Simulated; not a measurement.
# V_Sr-H in SrO (Fm-3m), charge +1, part 2 of 2

Wanted: the geometry of V_Sr-H at charge +1 in SrO (Fm-3m), and the states that it brings. We take a cell of 54 host atoms with 1 Sr taken out and 1 H put in.

Plane-wave PAW DFT, r2SCAN; relaxation and single points of a defect supercell at fixed charge in a uniform background.

So far. Step 2 (Relaxing the atoms, r2SCAN): Neighbours of the added atoms: H54: O47 0.97, Sr38 2.84, Sr44 2.84 Å.

### 3. Single point on the relaxed structure

Level of this step: plane-wave PAW DFT, r2SCAN; single point of a charged defect supercell on the structure relaxed with r2SCAN; PAW set soft_1.

Defect states can disperse in a cell of this size, so the energy is taken again at a 2×2×2 shifted mesh, on the relaxed structure. This run also reports how far each state near the gap is spread.

The sampling is now a 2×2×2 shifted mesh.

File qp1.point/input.yaml:

```yaml
crystal:
  checkpoint: "../qp1.relax_smeared.run"
  host: checkpoint
total_charge: 1
basis:
  ecutwfc: 500
  xc_grid: 2
hamiltonian:
  xc: r2scan
  pseudopotentials: { kind: paw, paw: { folder: soft_1 } }
kpoints:
  mp_grid: { grid: [2, 2, 2], shift: [0.5, 0.5, 0.5] }
scf:
  occupations: { method: fermi_dirac, width: 0.01 }
  max_iter: 100
output:
  forces: true
  eigenvalues: true
  charged_corrections:
    epsilon: 3.86
    static_epsilon: 21.43
    defect_position: [0.5, 0.5, 0.5]
  eigenstates: { localisation: true }
  populations: true
checkpoint:
  read: "../qp1.relax_smeared.run"
  write: "../qp1.point.run"
  compress: false
  write_wavefunctions: false
  write_every: 100000
```

The run is started by

```
$ dft run input.yaml --threads 8 --pin off --max-ram 15073MiB --backend cpu --events-out ev --progress --plain --runs-dir out
```

Numbers of over 12 decimals in the logs are rounded to 6 here.

What it wrote:

```text
[...]
crystal.checkpoint: the structure is that of <dir>, a `relax` run, at its step 6: its result, under r2scan at a charge of 1 e; 54 atoms read, 0 with a starting moment; crystal.structure_sha256 for this input is
[...]
Crystal: 54 atoms, lattice volume = 927.516 Å³
Basis set: ecut = 500 eV, 23505 PW (Γ), exchange–correlation on 160×160×160 points (8 copies of the dense FFT grid, shifted against one another)
Bands: 265, of which v1, the nominal top of the filled ones, is band 211 counted from 1 (210 counted from 0)
Symmetry: 1 space group operations
[...]
k-points: 4 of 8 (time reversal used)
[...]
Stability of the state it starts from, as read at its close in the unpolarized treatment: not read negative (Ritz values of 1 − χ₀K, real part plus size of imaginary part, from 1.2 to 2.0, by its mixing steps under no symmetry)
[...]
SCF iter  13: F=-107892.915898 eV  HF=-107892.915898 eV  |F-HF|=4.45e-8  |Δ(HF+E_count)|=   4.54e-9  Δρ=1.63e-6  dr2=4.88e-8  dr2_τ=5.13e-10  ethr=2.37e-11  ⟨swp⟩=15.0  Hψ=6602  notcnv=0
SCF 1 converged in 13 iterations: F = -107892.915898 eV  dr2 = 4.88e-8
[...]
SCF converged after 13 iterations
Free energy (F): -107892.915898 eV
[...]
Internal energy: -107892.894721 eV  (E = F + TS)
E sigma→0 (E₀):  -107892.905309 eV
Entropy (-TS):   -0.021177 eV (-0.392 meV/atom)
Fermi energy:    6.960167 eV
[...]
--- Forces (eV/Å), atoms counted from 1 ---
  atom   1  Sr    -0.00358604     0.00659815    -0.00474245
  atom   2  O     -0.00269871     0.00113036    -0.00233472
  [... 12 atoms left out ...]
  atom  15  Sr     0.01024639    -0.01698440     0.00298233
  [... 9 atoms left out ...]
  atom  25  Sr    -0.00828103    -0.00341857    -0.00137337
  [... 3 atoms left out ...]
  atom  29  O     -0.00874555     0.00189436     0.00161450
  atom  30  Sr     0.00153927    -0.01792669     0.01007774
  [... 2 atoms left out ...]
  atom  33  O     -0.00051611     0.00364955     0.00052470
  [... 1 atom left out ...]
  atom  35  O     -0.00703786     0.00082828     0.00502348
  [... 9 atoms left out ...]
  atom  45  O      0.00046185     0.00003387    -0.00960943
  [... 1 atom left out ...]
  atom  47  O     -0.00018106     0.01002530    -0.00431524
  [... 3 atoms left out ...]
  atom  51  O      0.00533910    -0.00002013    -0.00763264
  [... 2 atoms left out ...]
  atom  54  H      0.00005854    -0.00412168    -0.00120795
  max |Σ_I F_I| component: 1.01e-2 eV/Å
--- Charged-cell corrections in eV (Makov–Payne, q = +1.000 e, ε = 3.860 of the electrons, 21.430 with the ions) ---
[...]
E_corr1          = +0.552417  (monopole, q²α_M/2εL)
  F Makov-Payne    = n/a  (the rows are of the electrons' constant alone; dft place-levels tells what screens the charge)
[...]
--- Band table (eV) ---
[...]
[... further k-points left out ...]
--- Löwdin populations: 54 sites ---
  site symbol       q [e]
     0     Sr      8.3268
     1      O      7.3093
  [... 12 atoms left out ...]
    14     Sr      8.3185
  [... 9 atoms left out ...]
    24     Sr      8.3184
  [... 3 atoms left out ...]
    28      O      7.2865
    29     Sr      8.3185
  [... 2 atoms left out ...]
    32      O      7.3097
  [... 1 atom left out ...]
    34      O      7.2879
  [... 9 atoms left out ...]
    44      O      7.2866
  [... 1 atom left out ...]
    46      O      7.0740
  [... 3 atoms left out ...]
    50      O      7.2880
  [... 2 atoms left out ...]
    53      H      0.6392
  spilling = 0.017360 (of n_electrons = 422.000000)
```

It took 72 s on 8 threads of Arm Neoverse V2, shared host; peak memory 5.7 GiB; 9.4 min of CPU time.

Under r2SCAN at a 2×2×2 shifted mesh the largest force component on this structure is 0.02 eV/Å.

States next to the filling edge at the first k-point, on the run's own zero (eigenstates.tsv). The participation number counts the atoms that a state is spread over, of 54; bands count from 0.

```
spin  band  energy (eV)  occupation  participation  largest share on  share
both   204        6.878        2.00           24.2               O27   0.08
both   205        6.878        2.00           22.6               O10   0.07
both   206        6.889        2.00           20.1               O24   0.09
both   207        6.899        2.00           21.4               O33   0.09
both   208        6.921        1.96           13.6               O33   0.23
both   209        6.931        1.89           22.4               O29   0.07
both   210        6.989        0.11           26.0               O33   0.09
both   211        6.995        0.06           20.2               O35   0.08
both   212       11.554        0.00           46.0               Sr1   0.04
both   213       11.577        0.00           47.1              Sr11   0.03
both   214       11.607        0.00           47.0              Sr34   0.03
```

Löwdin populations of the atoms near the centre, and their excess over far atoms of the same element, which can also hold differences between inequivalent host sites (the log counts sites from 0):

| atom | distance from the centre (Å) | electrons | excess |
| --- | --- | --- | --- |
| H54 | 1.56 | 0.639 | - |
| O47 | 2.53 | 7.074 | -0.259 |
| O45 | 2.78 | 7.287 | -0.046 |
| O29 | 2.78 | 7.287 | -0.047 |
| O33 | 2.79 | 7.310 | -0.023 |
| O35 | 2.79 | 7.288 | -0.045 |
| O51 | 2.79 | 7.288 | -0.045 |
| Sr30 | 3.55 | 8.319 | -0.005 |

From the caveats of place-levels on the r2SCAN run of this state at a 2×2×2 shifted mesh, each cut to its opening words:

- charge +1: it parts from the run at its places by a charge that spreads by about 3.2 Å along one vector (1.5 Å or more is wide), by its potential at epsilon 3.86, taken [...]
- charge +1: its alignment with the host at atomic sites is doubtful: the cell is too small to show whether the defect's potential has decayed: take a larger one
- charge +1: the far atoms show a dipole or second moment of the defect's charge, for which the correction takes or leaves out 0.097 eV: further moments aren't read, and [...]

### 4. Outcome

| Quantity | Value |
| --- | --- |
| charge | +1 |
| total moment | none, the run has no spin polarisation |
| energy over the lowest state of this charge, uncorrected | 0.14 eV |
| energy gained in the first finished relaxation of this state as set up | 1.34 eV, from the start as set up |
| largest displacement from the places given at the start | 0.21 Å |
| atoms nearest to the centre | H 1.56, O 2.53, O 2.78, O 2.78, O 2.79, O 2.79, O 2.79 Å |
| states at the filling edge | filled in part |

In words: At charge +1 the cell relaxes by 1.34 eV from its start (a figure that depends in part on that start) in its first finished relaxation; after the last one (r2SCAN) atoms stand up to 0.21 Å from the places given at the start. place-levels (r2SCAN) holds charge +1 at 2 μB (lowest) and 0 μB (0.08 eV over the lowest), and puts (+1/0) at 0.00 eV (with band filling) above the valence top, with a gap of 3.80 eV. Another run of this charge, with another spin or start, lies 0.14 eV lower under r2SCAN at a 2×2×2 shifted mesh, a margin that sampling or further relaxation can turn. The energy fell by 1.339 eV from the randomly displaced start; against the sites as typed, O33 ends farthest off, by 0.21 Å. Under r2SCAN at a 2×2×2 shifted mesh, some levels at the filling edge are filled in part, under a smearing of 0.01 eV. Fixed occupations did not converge here, and a width of 0.01 eV did. What this leaves open: r2SCAN makes the gap too small and tends to spread out bound carriers.

[Logs are printed without paths, hosts, clocks, repeated set-up lines and the standing remarks that a program may print on its own settings, such as how far it seeks lower states.]

[Hosts, paths, dates, database ids (printed as entryN), source tags and the programs' standing remarks are cut or masked in the printed files.]

[A defect's name tells the site on which it was built; relaxed atoms can leave that site.]

[For some hosts the program warned that the k-mesh of the response run may be too coarse for force constants and the static dielectric constant; such warnings are not shown here.]
